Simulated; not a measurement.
## Where Ga_Sn puts its levels in the gap of SnO2 (P4_2/mnm)

Aim: at which Fermi levels does Ga_Sn in SnO2 (P4_2/mnm) change its charge? The model is a cell of 72 host atoms with 1 Sn taken out and 1 Ga put in.

Program: an electronic-structure code. Level of theory: place-levels on r2SCAN runs: charge-transition levels and formation energies with image-charge correction and potential alignment at the atomic sites; PAW set soft_1. Results are calculated unless marked as measured.

**What experiment says.**

For SnO2, rutile (undoped SnO2, value from earlier experiment), “Tunable Transparent Conductors Based on SnO2: Theoretical and Experimental Studies of Codoping” (2024, pmc:11656248) quotes earlier work: band gap (band gap of undoped SnO2, quoted experimental value) about 3.6 eV [Literature value quoted in passing in the theory part as a benchmark; sample form …].

Most raw output is cut from this account.

### Step 1. Starting point

The cell holds 72 atoms: 23 Sn, 48 O and 1 Ga. Cell: a = 9.516 Å, b = 9.516 Å, c = 9.602 Å, α = 90.0°, β = 90.0°, γ = 90.0°. It derives from SnO2 (space group P4_2/mnm). Nearest the centre at fractional (0.500, 0.500, 0.667): Ga68 at 0.00 Å, O71 at 2.06 Å, O18 at 2.06 Å, O28 at 2.07 Å, O45 at 2.07 Å, O34 at 2.07 Å, O51 at 2.07 Å, Sn62 at 3.20 Å.

Coordinates:

Known beforehand: the electronic dielectric constant, (4.60, 4.60, 4.91), and the static one, (13.48, 13.48, 10.42), from a response run on this crystal (DFPT, PBEsol) at that run's own cell.

The cell's shortest repeat is 9.5 Å.

### Step 2. Charge states

Levels follow from differences of total energies between charge states, each relaxed by itself.

Random displacements of about 0.05 Å break the site symmetry at the start, so that the relaxation can reach a distorted minimum if there is one. Forces are taken at one point at (¼, ¼, ¼). The cell holds 1 electron more than the neutral one, with a uniform background that keeps it neutral on the whole.

The sampling was tested on the host first: at the k-points planned (1x1x1 shifted 0.25 0.25 0.25) its energy lies 0.000 eV an atom from the dense-mesh value, under the bound of 0.02 eV set for this test; that bounds the host's error, not the defect's.

One state's input; the others differ in charge, spin, start and seed, and in occupations where the table says so.

qm1.relax/input.yaml

```yaml
crystal:
  lattice:
    - [4.75775154, 0.0, 0.0]
    - [0.0, 4.75775154, 0.0]
    - [0.0, 0.0, 3.20068146]
  atoms:
    - { symbol: Sn, position: [0.5, 0.5, 0.5] }
    - { symbol: Sn, position: [0.0, 0.0, 0.0] }
    - { symbol: O, position: [0.19405723, 0.80594277, 0.5] }
    - { symbol: O, position: [0.80594277, 0.19405723, 0.5] }
    - { symbol: O, position: [0.30594277, 0.30594277, 0.0] }
    - { symbol: O, position: [0.69405723, 0.69405723, 0.0] }
  supercell: [2, 2, 3]
  defects: [{ substitution: { at: 67, symbol: Ga } }]
total_charge: -1
basis:
  ecutwfc: 500
  xc_grid: 2
hamiltonian:
  xc: r2scan
  pseudopotentials: { kind: paw, paw: { folder: soft_1 } }
kpoints:
  mp_grid: { grid: [1, 1, 1], shift: [0.25, 0.25, 0.25] }
scf:
  occupations: { method: fixed }
  max_iter: 80
output:
  forces: true
  charged_corrections: { epsilon: [4.6, 4.6, 4.91], static_epsilon: [13.48, 13.48, 10.42] }
relax:
  f_tol: 0.02
  max_steps: 80
  random_displacement: { amplitude: 0.05, seed: 8776 }
checkpoint:
  write: "../qm1.relax.run"
  compress: false
  write_wavefunctions: true
  write_every: 100000
```

Started as:

```
$ dft run input.yaml --threads 8 --pin off --max-ram 15073MiB --backend cpu --events-out ev --progress --plain --runs-dir out
```

The relaxed structure is kept and the sampling changed to a 2×2×2 shifted mesh.

The run of this state that the levels use, under r2SCAN:

qm1.point/input.yaml

```yaml
crystal:
  checkpoint: "../qm1.relax.run"
  host: checkpoint
total_charge: -1
basis:
  ecutwfc: 500
  xc_grid: 2
hamiltonian:
  xc: r2scan
  pseudopotentials: { kind: paw, paw: { folder: soft_1 } }
kpoints:
  mp_grid: { grid: [2, 2, 2], shift: [0.5, 0.5, 0.5] }
scf:
  occupations: { method: fermi_dirac, width: 0.01 }
  max_iter: 80
output:
  forces: true
  eigenvalues: true
  charged_corrections:
    epsilon: [4.6, 4.6, 4.91]
    static_epsilon: [13.48, 13.48, 10.42]
    defect_position: [0.5, 0.5, 0.666667]
  eigenstates: { localisation: true }
  populations: true
  band_densities: [{ bands: [v1, v1] }, { bands: [c1, c1] }]
  write_density: true
  write_potential: true
  volumetric_format: npy
  elf: true
checkpoint:
  read: "../qm1.relax.run"
  write: "../qm1.point.run"
  compress: false
  write_wavefunctions: false
  write_every: 100000
```

Relaxations under r2SCAN at one point at (¼, ¼, ¼); times on 8 threads of Arm Neoverse V2, shared host:

| charge | moment (μB) | occupations | outcome | steps | largest displacement against the far atoms (Å) | time |
| --- | --- | --- | --- | --- | --- | --- |
| −1 | 0 | fixed | converged | 4 | 0.05 | 72 s |
| 0 | 1 | fixed | converged | 5 | 0.06 | 3.6 min |
| +1 | 0 | fixed | converged | 4 | 0.06 | 87 s |
| +1 | 2 | fixed | converged | 6 | 0.06 | 4.6 min |

Single points under r2SCAN at a 2×2×2 shifted mesh; times on 8 threads of Arm Neoverse V2, shared host:

| charge | moment (μB) | occupations | outcome | time |
| --- | --- | --- | --- | --- |
| −1 | 0 | fermi-dirac | converged | 87 s |
| 0 | 1 | fermi-dirac | converged | 3.9 min |
| +1 | 0 | fermi-dirac | converged | 97 s |
| +1 | 2 | fermi-dirac | converged | 3.8 min |

Distances (Å) from Ga68 to the nearest atoms after relaxation with r2SCAN:

| charge | moment (μB) | 1. | 2. | 3. | 4. | 5. | 6. |
| --- | --- | --- | --- | --- | --- | --- | --- |
| −1 | 0 | O 2.02 | O 2.02 | O 2.02 | O 2.02 | O 2.02 | O 2.02 |
| 0 | 1 | O 2.01 | O 2.01 | O 2.01 | O 2.01 | O 2.01 | O 2.01 |
| +1 | 0 | O 2.01 | O 2.01 | O 2.01 | O 2.01 | O 2.01 | O 2.01 |
| +1 | 2 | O 2.00 | O 2.00 | O 2.00 | O 2.00 | O 2.00 | O 2.00 |

### Step 3. Placing the levels, r2SCAN

A charged cell interacts with its images and the background, and its potential has another zero than the host's. place-levels removes the first by a point-charge model, screened by the static dielectric constant since the ions have relaxed around the charge, and the second by comparing potentials at atoms far from the defect.

The host is a run of the defect-free crystal in the same cutoffs, grids and k-points, so that basis and sampling errors cancel in part in the differences. The host is run in a cell of 6 atoms on a matching mesh. Its band edges are searched through the zone by a band path, so the gap is smaller than, or equal to, that on the mesh. Chemical potentials are energies per atom of Sn (alpha-Sn (diamond)) and Ga (alpha-Ga (Cmce)), run with the same functional and cutoff.

levels.point.yaml

```yaml
host:
  run: host.point.run
states: [qm1.point.run, q0_M1.point.run, qp1.point.run, qp1_M2.point.run]
geometry_from:
  qm1.point.run: qm1.relax.run
  q0_M1.point.run: q0_M1.relax.run
  qp1.point.run: qp1.relax.run
  qp1_M2.point.run: qp1_M2.relax.run
  host.point.run: host.relax.run
chemical_potentials:
  Sn:
    energy: -6038.703821
    dataset: <sha256 of the dataset>
  Ga:
    energy: -3790.270342
    dataset: <sha256 of the dataset>
epsilon: [4.6, 4.6, 4.91]
static_epsilon: [13.48, 13.48, 10.42]
vertical:
  - { from: qm1.point.run, to: qm1.point_neutral.run }
  - { from: qp1.point.run, to: qp1.point_neutral.run }
  - { from: qp1_M2.point.run, to: qp1_M2.point_neutral.run }
```

Started as:

```
$ dft place-levels levels.point.yaml -- --threads 8 --pin off --max-ram 15073MiB
```

Run time: 0.48 s. Hardware: 8 threads of Arm Neoverse V2, shared host.

Levels between the charges placed, in eV above the valence top:

|  | gap (eV) | (+1/0) | (0/−1) |
| --- | --- | --- | --- |
| r2SCAN | 1.80 | 0.00 | 0.11 |

Corrections by state:

| charge | moment (μB) | image terms and alignment (eV) | band filling (eV) | ε used | over the lowest of its charge, as the program ranks them, band filling apart (eV) |
| --- | --- | --- | --- | --- | --- |
| +1 | 0.0 | -0.136 | -0.236 | principal values (10.42, 13.48, 13.48) | 0.000 |
| 0 | 1.0 | 0.000 | - | - | 0.000 |
| −1 | 0.0 | 0.321 | - | principal values (10.42, 13.48, 13.48) | 0.000 |
| +1 | 2.0 | -0.117 | - | principal values (10.42, 13.48, 13.48) | 0.129 |

The charged structures listed were also run neutral, and place-levels reads from each pair, by the potential or the spins, how wide the charge is by which they differ; that can be the carrier of either run.

| charge | rms radius (Å) | spread where it is widest against the cell (Å) | wide from (Å) | reading |
| --- | --- | --- | --- | --- |
| +1 | 7.8 | 4.60 | 1.65 | wide |
| −1 | 4.6 | 2.71 | 1.65 | wide |

The neutral runs of these pairs need not share the spin of the lowest neutral state, and very wide values only mean spread over the cell.

From the program's caveats on the states, each cut to its opening words:

- charge +1: it parts from the run at its places by a charge that spreads by about 4.6 Å along one vector (1.6 Å or more is wide), by its potential at epsilon [4.6, 4.6, [...]
- charge +1: a band-filling correction moves a carrier to the host's band edge, which changes its energy by -0.236 eV
- charge 0 (1 μB), +1 (2 μB): flagged: stability check not made
- charge −1: it parts from the run at its places by a charge that spreads by about 2.7 Å along one vector (1.6 Å or more is wide), by its potential at epsilon [4.6, 4.6, [...]
- charge −1: its displacements don't fall off away from the defect: farther atoms stand 0.01 Å off the host's places
- charge +1 (2 μB): it parts from the run at its places by a charge that spreads by about 3.2 Å along one vector (1.7 Å or more is wide), by its potential at epsilon [4.6, 4.6, [...]
- charge +1 (2 μB): its moments are held at its close (magnetization.spin_locking), by a field of 0.011 eV a Bohr magneton, and its energy and levels are of the state that this [...]

Chemical potentials of the elements' reference phases, run alike. Formation energies (elemental references), with the Fermi level at the valence top and at the conduction bottom (gap 1.80 eV):

| charge | at valence top (eV) | at conduction bottom (eV) | correction included (eV) |
| --- | --- | --- | --- |
| +1 | 1.95 | 3.75 | -0.37 |
| 0 | 1.95 | 1.95 | 0.00 |
| −1 | 2.06 | 0.27 | 0.32 |

| Fermi level (eV) | lowest formation energy (eV) |
| --- | --- |
| 0.00 | 1.95 |
| 0.16 | 1.90 |
| 0.33 | 1.73 |
| 0.49 | 1.57 |
| 0.65 | 1.41 |
| 0.82 | 1.25 |
| 0.98 | 1.08 |
| 1.14 | 0.92 |
| 1.31 | 0.75 |
| 1.47 | 0.59 |
| 1.63 | 0.43 |
| 1.80 | 0.27 |

### Step 4. Effect of the sampling

The relaxations' own energies give the levels at their sampling, for comparison.

levels.relax_mesh.yaml

```yaml
host:
  run: host.relax.run
states: [qm1.relax.run, q0_M1.relax.run, qp1.relax.run, qp1_M2.relax.run]
chemical_potentials:
  Sn:
    energy: -6038.703821
    dataset: <sha256 of the dataset>
  Ga:
    energy: -3790.270342
    dataset: <sha256 of the dataset>
```

Started as:

```
$ dft place-levels levels.relax_mesh.yaml -- --threads 8 --pin off --max-ram 15073MiB
```

It took 0.13 s on 8 threads.

Levels between neighbouring charges, in eV above the valence top:

|  | gap (eV) | (+1/0) | (0/−1) |
| --- | --- | --- | --- |
| one point at (¼, ¼, ¼) | 1.80 | 0.00 | 0.11 |
| a 2×2×2 shifted mesh | 1.80 | 0.00 | 0.11 |

Going from one point at (¼, ¼, ¼) to a 2×2×2 shifted mesh moves the levels that carry no band-filling term by up to 0.00 eV and formation energies against the elements by up to 0.00 eV; band-filling terms, which differ between samplings, are in these energies.

### Step 5. What came out

```
gap of the host                                                             : 1.80 eV (r2SCAN)
level (plus 1/0)                                                            : 0.00 eV above the valence top (-0.24 eV above the valence top without the band-filling term)
level (0/minus 1)                                                           : 0.11 eV above the valence top
lowest of the charges placed, just above the valence top (0.02 eV)          : 0
lowest of the charges placed, just below the conduction bottom (0.02 eV)    : −1
lowest formation energy at mid-gap of the charges run, elemental references : 1.16 eV
```

In words: Of the charges placed (−1, 0 and +1), the lowest changes at 0.11 eV (0/−1) above the valence top, in a gap of 1.80 eV. (0/−1) lies nearer to a band edge than the share of the finite-size correction in it (0.32 eV), and that correction holds for a localised charge alone. (0/−1) lies 0.11 eV from a band edge, less than the doubt on such levels. Charges below −1 were not placed, so these runs say nothing of levels that involve them. States placed: +1 at 0 μB and 2 μB; 0 at 1 μB; −1 at 0 μB. Other spin states or structures, where not listed, weren't placed. The program finds carriers beyond a band edge of the host and adds a band-filling term at charge +1 (-0.24 eV); steps to such a charge show no bound level, and a defect level inside a band would be read the same way. Ga is taken at its element; compounds, which aren't counted here, bound the chemical potentials and would shift these formation energies. Going from one point at (¼, ¼, ¼) to a 2×2×2 shifted mesh moves the levels that carry no band-filling term by up to 0.00 eV and formation energies against the elements by up to 0.00 eV; band-filling terms, which differ between samplings, are in these energies. What this leaves open: r2SCAN makes the gap too small and tends to spread out bound carriers; where a gas molecule sets a chemical potential or the host's formation energy, its binding is uncorrected; spin–orbit coupling, which can matter with heavy atoms, is left out.

Calculation against experiment:

| quantity | measured | r2SCAN |
| --- | --- | --- |
| band gap (least gap of the host) (eV) | 3.6 | 1.80 (-1.80 eV) |

Measured values from pmc:11656248 (2024).

How well it matches: The band gap is off by -1.80 eV. Local and semilocal functionals usually give gaps below the measured ones. Spin-orbit coupling, left out here, can change the gap with such heavy elements. Zero-point and thermal motion shift the measured gap.

[Logs are printed without paths, hosts, clocks, repeated set-up lines and the standing remarks that a program may print on its own settings, such as how far it seeks lower states.]

[Hosts, paths, dates, database ids (printed as entryN), source tags and the programs' standing remarks are cut or masked in the printed files.]

[Where a table of states has a column of steps, it counts the stored structures, which are thinned; the runs took as many ionic steps or more.]

[A defect's name tells the site on which it was built; relaxed atoms can leave that site.]

[For some hosts the program warned that the k-mesh of the response run may be too coarse for force constants and the static dielectric constant; such warnings are not shown here.]
